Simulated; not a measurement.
## Bands by layer and vacuum level of the (100) face of CsCl-type TiAu (10-atom slab)

Aim: the bands that angle-resolved photoemission would see on the (100) face of CsCl-type TiAu (10-atom slab), and the vacuum level. Spin–orbit coupling is left out of the bands unless a step names it.

Main program and level: unnamed code; DFT, LDA, plane-wave PAW, default files, scalar-relativistic.

### 1. Set-up

The structure is cubic, space group Pm-3m (No. 221). The conventional cell has a = 3.254 Å, b = 3.254 Å, c = 3.254 Å, α = 90.00°, β = 90.00°, γ = 90.00°. Nearest to Au lie 8 Ti at 2.82 Å. Ti has 8 Au at 2.82 Å nearest. Farther neighbours are not listed.

### 2. The crystal that the slab is cut from

The crystal itself, as given and without relaxation, is the reference for what the surface changes.

input.yaml

```yaml
crystal:
  lattice:
    - [3.254, 0.0, 0.0]
    - [0.0, 3.254, 0.0]
    - [0.0, 0.0, 3.254]
  atoms:
    - { symbol: Au, position: [0.0, 0.0, 0.0] }
    - { symbol: Ti, position: [0.5, 0.5, 0.5] }
kpoints:
  mp_grid: { grid: [12, 12, 12] }
scf:
  occupations: { method: fermi_dirac, width: 0.05 }
  n_extra_bands: 12
hamiltonian:
  xc: lda
  pseudopotentials: { kind: paw }
output:
  forces: true
  stress: true
  dos:
    projected: true
    de: 0.05
    e_range: [-30, 12]
    nscf_kmesh: { grid: [18, 18, 18] }
```

The run is started by

```bash
> dft run input.yaml --threads 4 --pin off --max-ram 14336MiB --backend cpu --events-out ev --progress --plain --runs-dir out
```

Numbers of over 12 decimals in the logs are rounded to 6 here.

The log of the run:

```text
scf.n_extra_bands = 12 over 16 filled bands (N_el = 31.0): the run solves 28 bands
Engine: dft, aarch64-unknown-linux-gnu
Pseudopotentials: kind: paw
Pseudopotential: Au, paw, valence charge 19, recommended cutoff 420 eV (normal), Au.paw
Pseudopotential: Ti, paw, valence charge 12, recommended cutoff 420 eV (normal), Ti.paw
Functional definition: SPW92
  exchange = slater_x
  correlation = pw_c
Crystal: 2 atoms, lattice volume = 34.455 Å³
Basis set: ecut = 420 eV, 691 PW (Γ)
Bands: 28, of which v1, the nominal top of the filled ones, is band 16 counted from 1 (15 counted from 0)
Symmetry: 48 space group operations
Space group: Pm-3m (ITA 221), of the structure as read, at distance tolerance 3.3e-5 Å
k-points: 84 of 1728
Non-local potential: Au, projectors of the file, l = 0: 3, l = 1: 2, l = 2: 2, l = 3: 1
Non-local potential: Ti, projectors of the file, l = 0: 3, l = 1: 2, l = 2: 3, l = 3: 1
PAW form: soft (Blöchl's): semilocal exchange-correlation on the pseudo side does not see the compensation charge
PAW frozen core: Au, regenerated for the run's functional, and the local potential with it (the file was generated under x = pbe(κ = 0.804, μ = 0.219515), c = pbe(β = 0.066725))
PAW frozen core: Ti, regenerated for the run's functional, and the local potential with it (the file was generated under x = pbe(κ = 0.804, μ = 0.219515), c = pbe(β = 0.066725))
PAW one-centre angular grid: Au, 590 points (default); XC on 64 Gauss nodes
PAW one-centre angular grid: Ti, 590 points (default); XC on 64 Gauss nodes
Initial density: superposition of atomic densities (neutral atoms: chi_scale 0, normalization atom), corrected by the library's trained network
Initial wavefunctions: pseudopotential atomic-orbital guess
Functional: x = slater, c = lda
SCF iter   1: F=—  HF=-15315.920276 eV  |F-HF|=—  |Δ(HF+E_count)|=         —  Δρ=7.06e-3  dr2=7.20e-3  ethr=1.77e-3  ⟨swp⟩=5.0  Hψ=9520  notcnv=0  defer=58
preconditioner: auto → none  [metal: Δε(μ)=0.018 eV  Ē_g=13.390 eV  σ=0.050 eV  W_gap=0.09  n_scr=6 (ndim 8)  ℏωp=24.5 eV  f_vac=0.000  D(μ)=3.90/eV (n_scr^D=56)  sad-step TF]
SCF iter   2: F=—  HF=-15315.919757 eV  |F-HF|=—  |Δ(HF+E_count)|=   5.19e-4  Δρ=3.91e-3  dr2=2.64e-3  ethr=2.32e-5  ⟨swp⟩=2.0  Hψ=3322  notcnv=0  defer=186
SCF iter   3: F=—  HF=-15315.919281 eV  |F-HF|=—  |Δ(HF+E_count)|=   4.76e-4  Δρ=2.58e-4  dr2=2.54e-5  ethr=8.52e-6  ⟨swp⟩=2.3  Hψ=2913  notcnv=0  defer=186
SCF iter   4: F=—  HF=-15315.919276 eV  |F-HF|=—  |Δ(HF+E_count)|=   5.26e-6  Δρ=8.18e-5  dr2=2.42e-6  ethr=8.21e-8  ⟨swp⟩=2.7  Hψ=3279  notcnv=0  defer=186
iter 5 did not close the SCF: its close was put off for the readings that it lacked (scf_convergence_deferred on its scf_iter line)
SCF iter   5: F=-15315.919276 eV  HF=-15315.919276 eV  |F-HF|=2.31e-8  |Δ(HF+E_count)|=   5.08e-7  Δρ=1.17e-5  dr2=4.65e-8  ethr=7.81e-9  ⟨swp⟩=2.1  Hψ=2606  notcnv=0  defer=186
SCF iter   6: F=-15315.919276 eV  HF=-15315.919276 eV  |F-HF|=1.60e-10  |Δ(HF+E_count)|=   4.04e-9  Δρ=1.65e-6  dr2=2.62e-10  ethr=1.50e-10  ⟨swp⟩=6.4  Hψ=9972  notcnv=0
SCF 1 converged in 6 iterations: F = -15315.919276 eV  dr2 = 2.62e-10
  greatest PAW one-centre occupation: 1.003 electrons in one spin orbital (limit 2), on the Au atom at site 0 (counted from 0), in its partial waves of l = 0
NSCF: frozen V_eff on 220 k-points
SCF converged after 6 iterations
Free energy (F): -15315.919276 eV
Harris-Foulkes:  -15315.919276 eV  (|F-HF|=1.60e-10)
Internal energy: -15315.887694 eV  (E = F + TS)
E sigma→0 (E₀):  -15315.903485 eV
Entropy (-TS):   -0.031581 eV (-15.791 meV/atom)
Fermi energy:    17.012287 eV
--- Per-component energies (eV) ---
  E_band       = -408.214939
  E_kinetic    = 875.007330
  E_local      = -2676.007892  (includes V_loc(G=0)·N_el)
  E_nonlocal   = 89.807495
  E_hartree    = 1118.154789
  E_xc         = -324.034289
  E_vxc        = -397.511955  (∫ρ·V_xc dr)
  E_paw        = -10420.251859  (= ΣΔE_a)
  E_vpaw       = -535.821177  (= ΣTr[D̂ρ^β])
  E_aug_tail   = 0.001404  (compensation charges beyond the density's cutoff)
  E_ewald      = -3979.413339
  E_core_change = 0.848668  (= ΣΔE_core)
  E_smearing   = -0.031581  (= −TS)
  E_closure    = -0.000000  (closes the sum)
  Σ components = -15315.919276   (vs F -15315.919276, Δ=0.00e0)
--- Forces (eV/Å), atoms counted from 1 ---
  atom   1  Au    -0.00000000     0.00000000     0.00000000
  atom   2  Ti     0.00000000    -0.00000000     0.00000000
  max |Σ_I F_I| component: 6.46e-29 eV/Å
--- Stress (GPa, compression-positive) ---
       -9.160125       0.000000       0.000000
       -0.000000      -9.160125      -0.000000
        0.000000       0.000000      -9.160125
  P = ⅓ Tr σ = -9.1601 GPa (-91.601 kbar)
--- Band table (eV; the first three rows and the last of 84) ---
  k-point 0: bands = [... 12 lower, 12.6540, 12.6540, 17.2646, 17.2646, 18.9244, 18.9244, 18.9244, 23.6955, ... 8 higher]
  k-point 1: bands = [... 12 lower, 12.6273, 12.6723, 17.1993, 17.2816, 18.7485, 18.7485, 18.8901, 23.0619, ... 8 higher]
  k-point 2: bands = [... 12 lower, 12.5551, 12.7231, 17.0178, 17.2865, 18.3444, 18.3444, 18.7957, 21.7356, ... 8 higher]
  k-point 83: bands = [... 12 lower, 13.7362, 15.0897, 15.0897, 15.0897, 19.1679, 19.1679, 19.2359, 24.5319, ... 8 higher]
```

Elapsed: 3.1 s, on 4 threads of Arm Neoverse V1, shared host; peak memory 0.37 GiB; 11 s of CPU time.

Reading the cycles: dr2 is the Hartree energy of the density residual (eV), the measure of convergence; HF is the Harris–Foulkes estimate of the energy, which meets the free energy F at convergence.

Numbers from this step:

```
free energy                                    : -15315.9193 eV
energy at zero smearing                        : -15315.9035 eV
smearing term TS                               : 0.03158 eV
Fermi energy                                   : 17.01 eV
symmetry operations                            : 48
pressure                                       : -9.160 GPa
zero of energy                                 : Fermi level
share of occupied states in no projected shell : 0.0279 of the occupied states in the window
DOS at the Fermi level                         : 4.133 states/eV/cell
```

The DOS has structure finer than the step of the table below, so its rows give means over 1 eV, whole bins alone (the curve runs from -10.1 to 12.0 eV). Peaks (eV: height): total -5.5: 4.92, -5.0: 6.07, -4.6: 5.97, 1.7: 5.18; Au 5d -5.8: 3.77, -5.5: 4.38, -5.0: 5.45, -4.6: 5.36; Ti 3d 0.1: 3.60, 0.5: 3.14, 1.7: 4.71, 2.6: 1.24; Au 6s -6.2: 0.649, -2.6: 0.263, 3.6: 0.242, 5.9: 0.216; Ti 4s -5.8: 0.278, -0.6: 0.196, 2.6: 0.403, 7.5: 0.266.

* holds the states left over by the projection beside any projected weight of its own, shared among the starred shells. Table of DOS by E, zero at the Fermi level; means over each step; values in states/eV/cell:

| E (eV) | total | Au 5d | Ti 3d | Au 6s | Ti 4s | Ti 4p* | Au 6p* |
| --- | --- | --- | --- | --- | --- | --- | --- |
| -9 | 0.00685 | 0 | 0 | 0.00287 | 0.00395 | 1.9e-5 | 1.4e-5 |
| -8 | 0.156 | 0.00256 | 7.5e-4 | 0.0697 | 0.0808 | 0.00126 | 6.9e-4 |
| -7 | 0.433 | 0.0697 | 0.0138 | 0.199 | 0.143 | 0.00559 | 0.00214 |
| -6 | 3.12 | 2.34 | 0.259 | 0.313 | 0.190 | 0.0150 | 0.00719 |
| -5 | 5.22 | 4.64 | 0.362 | 0.121 | 0.0529 | 0.0244 | 0.0163 |
| -4 | 2.05 | 1.67 | 0.139 | 0.125 | 0.0907 | 0.0163 | 0.0156 |
| -3 | 0.819 | 0.391 | 0.146 | 0.173 | 0.0809 | 0.0138 | 0.0137 |
| -2 | 0.575 | 0.146 | 0.220 | 0.0980 | 0.0735 | 0.0179 | 0.0188 |
| -1 | 1.33 | 0.149 | 0.788 | 0.0482 | 0.166 | 0.0901 | 0.0928 |
| 0 | 3.12 | 0.227 | 2.55 | 0.0485 | 0.0482 | 0.122 | 0.125 |
| 1 | 2.45 | 0.113 | 2.22 | 0.0225 | 0.0355 | 0.0284 | 0.0297 |
| 2 | 2.43 | 0.145 | 2.14 | 0.0319 | 0.0470 | 0.0330 | 0.0330 |
| 3 | 1.19 | 0.0281 | 0.595 | 0.132 | 0.210 | 0.114 | 0.114 |
| 4 | 0.645 | 0.0127 | 0.171 | 0.103 | 0.101 | 0.129 | 0.129 |
| 5 | 0.687 | 0.00627 | 0.111 | 0.157 | 0.0832 | 0.164 | 0.165 |
| 6 | 0.783 | 0.00634 | 0.0973 | 0.176 | 0.126 | 0.189 | 0.189 |
| 7 | 0.640 | 0.00439 | 0.0421 | 0.0684 | 0.0839 | 0.220 | 0.220 |
| 8 | 0.901 | 0.00832 | 0.0329 | 0.0225 | 0.157 | 0.340 | 0.340 |
| 9 | 0.913 | 0.00493 | 0.0211 | 0.00813 | 0.0891 | 0.395 | 0.395 |
| 10 | 0.926 | 0.00318 | 0.0136 | 0.00288 | 0.0448 | 0.430 | 0.431 |
| 11 | 0.943 | 0.00199 | 0.00909 | 9.4e-4 | 0.0218 | 0.454 | 0.454 |

Maxima picked by a test of local sharpness, so broad peaks and shoulders can be missing; peaks within 0.45 eV of a curve's cut are left out. Valence peaks, by row:

| photon energy (eV) | binding energy (eV) | height (% of the maximum within 13 eV) | main shell | its share (%) |
| --- | --- | --- | --- | --- |
| 21.2 | 5.05 | 100 | Au 5d | 93.37 |
| 21.2 | 2.7 | 12.61 | Au 5d | 71.32 |
| 21.2 | 0.2 | 37.64 | Ti 3d | 87.14 |
| 60 | 5.05 | 100 | Au 5d | 92.67 |
| 60 | 2.65 | 12.86 | Au 5d | 68.57 |
| 60 | 0.2 | 41.28 | Ti 3d | 88.7 |
| 600 | 5.05 | 100 | Au 5d | 97.01 |
| 600 | 0.2 | 17.26 | Ti 3d | 68.96 |
| 1487 | 5.05 | 100 | Au 5d | 99.22 |
| 1487 | 0.2 | 6.814 | Au 5d | 71.6 |
| 5950 | 5.05 | 100 | Au 5d | 99.04 |

The spectra weight each projected shell by its atomic cross section (Dirac–Hartree–Slater) and angular factor, for unpolarised light with the analyser at 54.7° from the beam. Broadening, on top of any smearing of the DOS itself: a Gaussian of 0.3 eV and a Lorentzian of 0.05 eV plus 0.05 times the binding energy (full widths), Fermi edge at 300 K. Curves are cut 10 eV under the photon energy, above any shell that the free atom's threshold puts out of reach, or at the lower edge of the window: 10.2 eV at 21.2 eV, 10.2 eV at 60 eV, 10.2 eV at 600 eV, 10.2 eV at 1486.7 eV and 10.2 eV at 5950 eV. Dipole terms alone, which is rough above 3 keV; no background, satellites or final-state effects.

Share of each shell in the spectrum's area (%), by photon energy:

| shell | 21.2 eV | 60 eV | 600 eV | 1486.7 eV | 5950 eV |
| --- | --- | --- | --- | --- | --- |
| Au 6s | 0.3 | 0.1 | 1.4 | 1.3 | 3.2 |
| Au 5d | 78.9 | 77.1 | 88.9 | 96.5 | 95.6 |
| Ti 3d | 20.5 | 22.5 | 8.1 | 1.1 | 0.1 |

Cross sections used, in Mb an electron:

| shell | 21.2 eV | 60 eV | 600 eV | 1486.7 eV | 5950 eV |
| --- | --- | --- | --- | --- | --- |
| Au 6s | 0.081 | 0.010 | 0.0011 | 2.8e-4 | 2.6e-5 |
| Au 5d | 3.0 | 1.3 | 0.0082 | 0.0024 | 9.5e-5 |
| Ti 3d | 2.5 | 1.2 | 0.0024 | 9.2e-5 | 3.0e-7 |

At this lattice the functional leaves a pressure of -9.2 GPa, which narrows the bands against the functional's own equilibrium. At the Fermi level the DOS is 4.13 states/eV a cell, and on the broadened curves Ti 3d holds 82 % of the total there.

[end of part 1 of 4]

[Logs are printed without paths, hosts, clocks, repeated set-up lines and the standing remarks that a program may print on its own settings, such as how far it seeks lower states.]

[Hosts, paths, dates, database ids (printed as entryN), source tags and the programs' standing remarks are cut or masked in the printed files.]

[Maps of the electrostatic potential energy from the program leave out the sawtooth potential of an applied field or a dipole correction, so their vacuum need not be flat; work functions include it.]
